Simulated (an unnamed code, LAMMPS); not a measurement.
# Relaxing water on NaCl(100), from a frame at 300 K (217 atoms)

Aim: bring water on NaCl(100), from a frame at 300 K (217 atoms) to a nearby minimum of the energy and see what moves.

Method: Kohn-Sham DFT, PBE+D3(BJ), PAW (set soft_2), plane waves, in the unnamed code.

## 1. The structure

The cell holds 217 atoms: 32 Na, 32 Cl, 51 O and 102 H. Cell: a = 11.280 Å, b = 11.280 Å, c = 23.087 Å, α = 90.0°, β = 90.0°, γ = 90.0°. It derives from NaCl (NaCl(100), 4 layers, 2 x 2 surface cells, a = 5.64 A). 51 H2O placed at random, at 0.997 g/cm³, on a fixed slab of NaCl(100), 4 layers, 2 x 2 surface cells, a = 5.64 Å, filling the gap to the slab's periodic image; overlaps pushed apart, then 10 ps at 400 K with Joung-Cheatham ions (J. Phys. Chem. B 112, 9020 (2008)); SPC/E water (Berendsen, Grigera and Straatsma, J. Phys. Chem. 91, 6269 (1987)). Snapshot after 20 ps at 300 K and fixed volume. Regions: solid, 64 atoms (32 Na and 32 Cl); liquid, 153 atoms (51 O and 102 H).

What the set-up can't give: The network of contacts between molecules at the start is that of the classical potential that made the cell. Only the Γ point is sampled, in a cell whose shortest periodic width is 11 Å.

## 2. The classical run that made the cell

A classical potential makes the cell.

This step: classical MD, Joung-Cheatham ions (J. Phys. Chem. B 112, 9020 (2008)); SPC/E water (Berendsen, Grigera and Straatsma, J. Phys. Chem. 91, 6269 (1987)) (LAMMPS 22 Jul 2025 - Update 4).

in.lmp

```
# water on NaCl(100)
units real
atom_style full
boundary p p p
bond_style harmonic
angle_style harmonic
dihedral_style opls
improper_style harmonic
special_bonds lj 0 0 0.5 coul 0 0 0.75
read_data data.lmp
group solid id <= 64
group liq subtract all solid
fix hold solid setforce 0 0 0
neigh_modify exclude group solid solid
neigh_modify delay 0 every 1 check yes one 4000
comm_modify cutoff 12.0
timestep 0.5
thermo_style custom step time temp pe press density
compute tl liq temp
thermo_modify temp tl
thermo_modify norm yes
# push overlapping molecules apart
pair_style soft 2.6
pair_coeff * * 0.0
variable a equal ramp(1,60)
fix ad all adapt 1 pair soft a * * v_a
velocity liq create 400 63168 mom yes dist gaussian
fix lim liq nve/limit 0.03
fix lan liq langevin 400 400 50 63169 zero yes
thermo 1000
run 3000 post no
unfix ad
pair_style lj/cut/coul/long 9.0
pair_modify mix arithmetic
# [... 23 lines left out ...]
compute msd liq msd com yes
thermo 5000
fix md liq nvt temp 300 300 100
run 20000 post no
print "== T300: mean square displacement over the hold $(c_msd[4]:%.2f) A^2"
unfix md
uncompute msd
write_dump all custom T300.dump id type xs ys zs modify sort id
```

Run with:

```bash
$ lmp -in in.lmp -log none -nocite
```

Numbers of over 12 decimals in the logs are rounded to 6 here.

The log of the run:

```text
LAMMPS (22 Jul 2025 - Update 4)
Reading data file ...
  orthogonal box = (0 0 0) to (11.28 11.28 23.08653)
  217 atoms
  orthogonal box = (0 0 0) to (11.28 11.28 23.08653)
  102 bonds
  51 angles
WARNING: Temperature for thermo pressure is not for group all
   Step          Time           Temp          PotEng         Press         Density
         0   0              400            0.20074665     5366.5831      1.5765058
      1000   500            462.8136       0.68502126     14734.042      1.5765058
      2000   1000           371.41727      0.56837441     17682.738      1.5765058
[... 36 lines left out ...]
[... 4 lines left out ...]
WARNING: Neighbor exclusions used with KSpace solver may give inconsistent Coulombic energies
   Step          Time           Temp          PotEng         Press         Density
[... 2 lines left out ...]
     25000   24000          284.45283     -19.880481      1884.9214      1.5765058
     30000   29000          287.89936     -19.80594       2929.6229      1.5765058
     35000   34000          307.0346      -19.886035      1556.3183      1.5765058
     37000   36000          304.12119     -19.872931      2784.2093      1.5765058
== T300: mean square displacement over the hold 20.50 A^2
```

The input also reads data.lmp (atoms, bonds and types; not printed here).

## 3. Single point at the start

A single point comes first, to see the forces before anything moves.

input.yaml

```yaml
crystal:
  lattice:
    - [11.28, 0.0, 0.0]
    - [0.0, 11.28, 0.0]
    - [0.0, 0.0, 23.08653]
  atoms:
    - { symbol: Na, position: [0.0, 0.0, 0.0] }
    - { symbol: Cl, position: [0.25, 0.0, 0.0] }
    - { symbol: Na, position: [0.0, 0.25, 0.12215] }
    - { symbol: Cl, position: [0.25, 0.25, 0.12215] }
    - { symbol: Na, position: [0.25, 0.0, 0.12215] }
    - { symbol: Cl, position: [0.0, 0.0, 0.12215] }
    - { symbol: Na, position: [0.25, 0.25, 0.0] }
    - { symbol: Cl, position: [0.0, 0.25, 0.0] }
    - { symbol: Na, position: [0.0, 0.0, 0.2443] }
    - { symbol: Cl, position: [0.25, 0.0, 0.2443] }
    - { symbol: Na, position: [0.0, 0.25, 0.36645] }
    - { symbol: Cl, position: [0.25, 0.25, 0.36645] }
    - { symbol: Na, position: [0.25, 0.0, 0.36645] }
    - { symbol: Cl, position: [0.0, 0.0, 0.36645] }
    - { symbol: Na, position: [0.25, 0.25, 0.2443] }
    - { symbol: Cl, position: [0.0, 0.25, 0.2443] }
    - { symbol: Na, position: [0.0, 0.5, 0.0] }
    - { symbol: Cl, position: [0.25, 0.5, 0.0] }
    - { symbol: Na, position: [0.0, 0.75, 0.12215] }
    - { symbol: Cl, position: [0.25, 0.75, 0.12215] }
    - { symbol: Na, position: [0.25, 0.5, 0.12215] }
    - { symbol: Cl, position: [0.0, 0.5, 0.12215] }
    - { symbol: Na, position: [0.25, 0.75, 0.0] }
    - { symbol: Cl, position: [0.0, 0.75, 0.0] }
    - { symbol: Na, position: [0.0, 0.5, 0.2443] }
    - { symbol: Cl, position: [0.25, 0.5, 0.2443] }
    - { symbol: Na, position: [0.0, 0.75, 0.36645] }
    - { symbol: Cl, position: [0.25, 0.75, 0.36645] }
    - { symbol: Na, position: [0.25, 0.5, 0.36645] }
    - { symbol: Cl, position: [0.0, 0.5, 0.36645] }
    - { symbol: Na, position: [0.25, 0.75, 0.2443] }
    - { symbol: Cl, position: [0.0, 0.75, 0.2443] }
    [... 179 atom lines left out ...]
    - { symbol: O, position: [0.16298, 0.32698, 0.79541] }
    - { symbol: H, position: [0.09343, 0.31353, 0.82145] }
    - { symbol: H, position: [0.17581, 0.41408, 0.79031] }
    - { symbol: O, position: [0.48604, 0.5661, 0.57892] }
    - { symbol: H, position: [0.41296, 0.61161, 0.56858] }
    - { symbol: H, position: [0.5576, 0.61084, 0.56566] }
kpoints:
  mp_grid: { grid: [1, 1, 1] }
hamiltonian:
  xc: pbe
  dispersion: d3bj
scf:
  occupations: { method: gaussian, width: 0.05 }
output:
  forces: true
  stress: true
  populations: true
  dos:
    method: { smearing: { sigma: 0.08 } }
    de: 0.1
    projected:
      site_lists:
        Cl: [Cl]
        H: [H]
        Na: [Na]
        O: [O]
        solid: [0, 1, 2, 3, 4, 5, 6, 7, 8, 9, 10, 11, 12, 13, 14, 15, 16, 17, 18, 19, 20, 21, 22, 23, 24, 25, 26, 27, 28, 29, 30, 31, 32, 33, 34, 35, 36, 37, 38, 39, 40, 41, 42, 43, 44, 45, 46, 47, 48, 49, 50, 51, 52, 53, 54, 55, 56, 57, 58, 59, 60, 61, 62, 63]
  eigenvalues: true
```

Run with:

```bash
$ dft run input.yaml --threads 4 --pin off --max-ram 8192MiB --backend cpu --events-out ev --progress --plain --runs-dir out
```

The log of the run:

```text
Engine: dft, aarch64-unknown-linux-gnu
Pseudopotentials: kind: paw
Pseudopotential: Na, paw, valence charge 9, recommended cutoff 420 eV (normal), Na.paw
Pseudopotential: Cl, paw, valence charge 7, recommended cutoff 420 eV (normal), Cl.paw
Pseudopotential: O, paw, valence charge 6, recommended cutoff 420 eV (normal), O.paw
Pseudopotential: H, paw, valence charge 1, recommended cutoff 420 eV (normal), H.paw
[... 5 lines on functional and potentials left out ...]
Crystal: 217 atoms, lattice volume = 2937.493 Å³
Basis set: ecut = 420 eV, 57409 PW (Γ), exchange–correlation on 160×160×320 points (8 copies of the dense FFT grid, shifted against one another)
Bands: 677, of which v1, the nominal top of the filled ones, is band 460 counted from 1 (459 counted from 0)
Symmetry: 1 space group operations
Space group: P1 (ITA 1), of the structure as read, at distance tolerance 1.4e-4 Å
k-points: 1
[... 9 lines on functional and potentials left out ...]
Initial density: superposition of atomic densities (neutral atoms: chi_scale 0, normalization atom), corrected by the library's trained network
Initial wavefunctions: pseudopotential atomic-orbital guess
Functional: x = pbe(κ = 0.804, μ = 0.219515), c = pbe(β = 0.066725)
SCF iter   1: F=—  HF=-112821.007076 eV  |F-HF|=—  |Δ(HF+E_count)|=         —  Δρ=1.93e-3  dr2=1.43e-1  ethr=1.77e-3  ⟨swp⟩=5.0  Hψ=2626  notcnv=0  defer=182
preconditioner: auto → Resta (q_TF=auto, 2.248 Å⁻¹)  ε∞=2.1  [insulator: Δε(μ)=4.174 eV  Ē_g=18.727 eV  σ=0.050 eV  W_gap=1.00  n_scr=552 (ndim 8)  ℏωp=20.0 eV  f_vac=0.155  D(μ)=0.00/eV (n_scr^D=0)  ε∞_Penn≈2.1]
SCF iter   2: F=—  HF=-112820.918531 eV  |F-HF|=—  |Δ(HF+E_count)|=   8.85e-2  Δρ=9.38e-4  dr2=3.08e-2  ethr=1.55e-5  ⟨swp⟩=2.0  Hψ=1034  notcnv=0  defer=209
SCF iter   3: F=—  HF=-112820.893734 eV  |F-HF|=—  |Δ(HF+E_count)|=   2.48e-2  Δρ=4.28e-4  dr2=7.38e-3  ethr=3.35e-6  ⟨swp⟩=2.0  Hψ=804  notcnv=0  defer=209
SCF iter   4: F=—  HF=-112820.891647 eV  |F-HF|=—  |Δ(HF+E_count)|=   2.09e-3  Δρ=1.43e-4  dr2=6.13e-4  ethr=8.02e-7  ⟨swp⟩=3.0  Hψ=799  notcnv=0  defer=209
SCF iter   5: F=—  HF=-112820.891671 eV  |F-HF|=—  |Δ(HF+E_count)|=   2.43e-5  Δρ=6.17e-5  dr2=8.97e-5  ethr=6.66e-8  ⟨swp⟩=2.0  Hψ=893  notcnv=0  defer=209
SCF iter   6: F=—  HF=-112820.875916 eV  |F-HF|=—  |Δ(HF+E_count)|=   1.58e-2  Δρ=2.19e-5  dr2=1.18e-5  ethr=9.75e-9  ⟨swp⟩=3.0  Hψ=1138  notcnv=0  defer=211
SCF iter   7: F=—  HF=-112820.875920 eV  |F-HF|=—  |Δ(HF+E_count)|=   3.65e-6  Δρ=8.68e-6  dr2=1.84e-6  ethr=1.29e-9  ⟨swp⟩=3.0  Hψ=899  notcnv=0  defer=211
SCF iter   8: F=—  HF=-112820.875921 eV  |F-HF|=—  |Δ(HF+E_count)|=   9.24e-7  Δρ=2.85e-6  dr2=2.00e-7  ethr=2.00e-10  ⟨swp⟩=3.0  Hψ=799  notcnv=0  defer=211
SCF iter   9: F=-112820.875921 eV  HF=-112820.875921 eV  |F-HF|=1.93e-8  |Δ(HF+E_count)|=   5.19e-8  Δρ=1.29e-6  dr2=4.31e-8  ethr=1.09e-11  ⟨swp⟩=18.0  Hψ=4619  notcnv=0
SCF 1 converged in 9 iterations: F = -112820.875921 eV  dr2 = 4.31e-8
  greatest PAW one-centre occupation: 0.999 electrons in one spin orbital (limit 2), on the Na atom at site 58 (counted from 0), in its partial waves of l = 0
SCF converged after 9 iterations
Free energy (F): -112820.875921 eV
Harris-Foulkes:  -112820.875921 eV  (|F-HF|=1.93e-8)
Internal energy: -112820.875921 eV  (E = F + TS)
E sigma→0 (E₀):  -112820.875921 eV
Fermi energy:    1.647783 eV
--- Per-component energies (eV) ---
  E_band       = -11604.371009
  E_kinetic    = 19348.568011
  E_local      = -93991.388778  (includes V_loc(G=0)·N_el)
  E_nonlocal   = 7217.271802
  E_hartree    = 35188.094442
  E_xc         = -9332.665209
  E_vxc        = -11459.780508  (∫ρ·V_xc dr)
  E_paw        = -37663.104061  (= ΣΔE_a)
  E_vpaw       = -3095.231702  (= ΣTr[D̂ρ^β])
  E_aug_tail   = 0.011031  (compensation charges beyond the density's cutoff)
  E_ewald      = -33569.286711
  E_disp       = -18.376448  (pairwise vdW)
  E_smearing   = -0.000000  (= −TS)
  E_closure    = 0.000000  (closes the sum)
  Σ components = -112820.875921   (vs F -112820.875921, Δ=0.00e0)
--- Forces (eV/Å), atoms counted from 1 ---
  atom   1  Na     0.02590688    -0.11279371    -0.07471001
  atom   2  Cl     0.08280886     0.13593267     0.19643236
  atom   3  Na     0.01603001    -0.01836970     0.01423306
  atom   4  Cl    -0.01023141     0.03144036     0.05471618
  atom   5  Na    -0.00742005     0.00058194    -0.10879137
  atom   6  Cl    -0.02924777     0.02482476     0.06654178
  atom   7  Na    -0.02455257    -0.04998167    -0.09689778
  atom   8  Cl    -0.11570970     0.02037029    -0.19147312
  atom   9  Na    -0.01085275     0.01558183    -0.02732309
  atom  10  Cl     0.01010301    -0.01077263     0.04340166
  atom  11  Na    -0.13464349    -0.07066614     0.04679555
  atom  12  Cl    -0.13254765     0.03399750     0.02691445
  atom  13  Na    -0.03583595     0.00868359     0.10967890
  atom  14  Cl     0.03373405    -0.01233159    -0.03092497
[...]
atom 216  H      1.26681721    -0.41405904     0.15026304
  atom 217  H     -1.36821174    -0.22264825     0.01733090
  max |Σ_I F_I| component: 5.92e-4 eV/Å
--- Stress (GPa, compression-positive) ---
       -1.504215       0.089840      -0.112223
        0.089840      -1.782689       0.031076
       -0.112223       0.031076      -2.213641
  P = ⅓ Tr σ = -1.8335 GPa (-18.335 kbar)
--- Band table (eV) ---
  k-point 0: bands = ["-50.0930", "-49.9701", "-49.8833", "-49.7635", [... 661 levels ...], "10.9956", "11.0049", "11.0399", "11.0579", "11.0807", "11.1073", "11.1282", "11.1513", "11.1791", "11.1926", "11.2104", "11.2208"]
--- Löwdin populations: 217 sites ---
  site symbol       q [e]
     0     Na      8.2879
     1     Cl      7.6784
     2     Na      8.3005
[...]
216      H      0.6058
  spilling = 0.006086 (of n_electrons = 920.000000)
```

The job ended after 76 s (4 threads of Arm Neoverse V2, shared host; peak memory 4.8 GiB; 5 min of CPU time).

Read from the output:

* free energy: -112820.8759 eV
* free energy per atom: -519.9119 eV/atom
* SCF cycles: 9
* pressure: -1.834 GPa
* r.m.s. force component: 0.4463 eV/Å
* longest force: 1.467 eV/Å
* Fermi energy: 1.648 eV
* gap (highest filled to lowest empty level): 4.018 eV
* spilling of the projection: 0.006086

The r.m.s. force component of 0.45 eV/Å and the pressure of -1.8 GPa set the starting point.

Neighbours are counted within 1.21 Å (H-O), 3.09 Å (O-Na), 3.23 Å (Cl-Na).

Length of the force by element and coordination:

| element | coordination | atoms | mean length of the force (eV/Å) | spread | least | most |
| --- | --- | --- | --- | --- | --- | --- |
| Cl | all | 32 | 0.121 | 0.0896 | 0.032 | 0.286 |
| Cl | 5 | 16 | 0.194 | 0.0732 | 0.0474 | 0.286 |
| Cl | 6 | 16 | 0.0492 | 0.0146 | 0.032 | 0.0822 |
| H | all | 102 | 0.954 | 0.293 | 0.131 | 1.47 |
| Na | all | 32 | 0.115 | 0.0793 | 0.0097 | 0.352 |
| Na | 5 | 3 | 0.231 | 0.0064 | 0.221 | 0.235 |
| Na | 6 | 29 | 0.103 | 0.0735 | 0.0097 | 0.352 |
| O | all | 51 | 0.655 | 0.306 | 0.117 | 1.29 |
| O | 2 | 38 | 0.708 | 0.309 | 0.117 | 1.29 |
| O | 3 | 13 | 0.500 | 0.235 | 0.133 | 0.983 |

[end of part 1 of 3]

[Logs are printed without paths, hosts, clocks, repeated set-up lines and the standing remarks that a program may print on its own settings, such as how far it seeks lower states.]

[Hosts, paths, dates, database ids (printed as entryN), source tags and the programs' standing remarks are cut or masked in the printed files.]
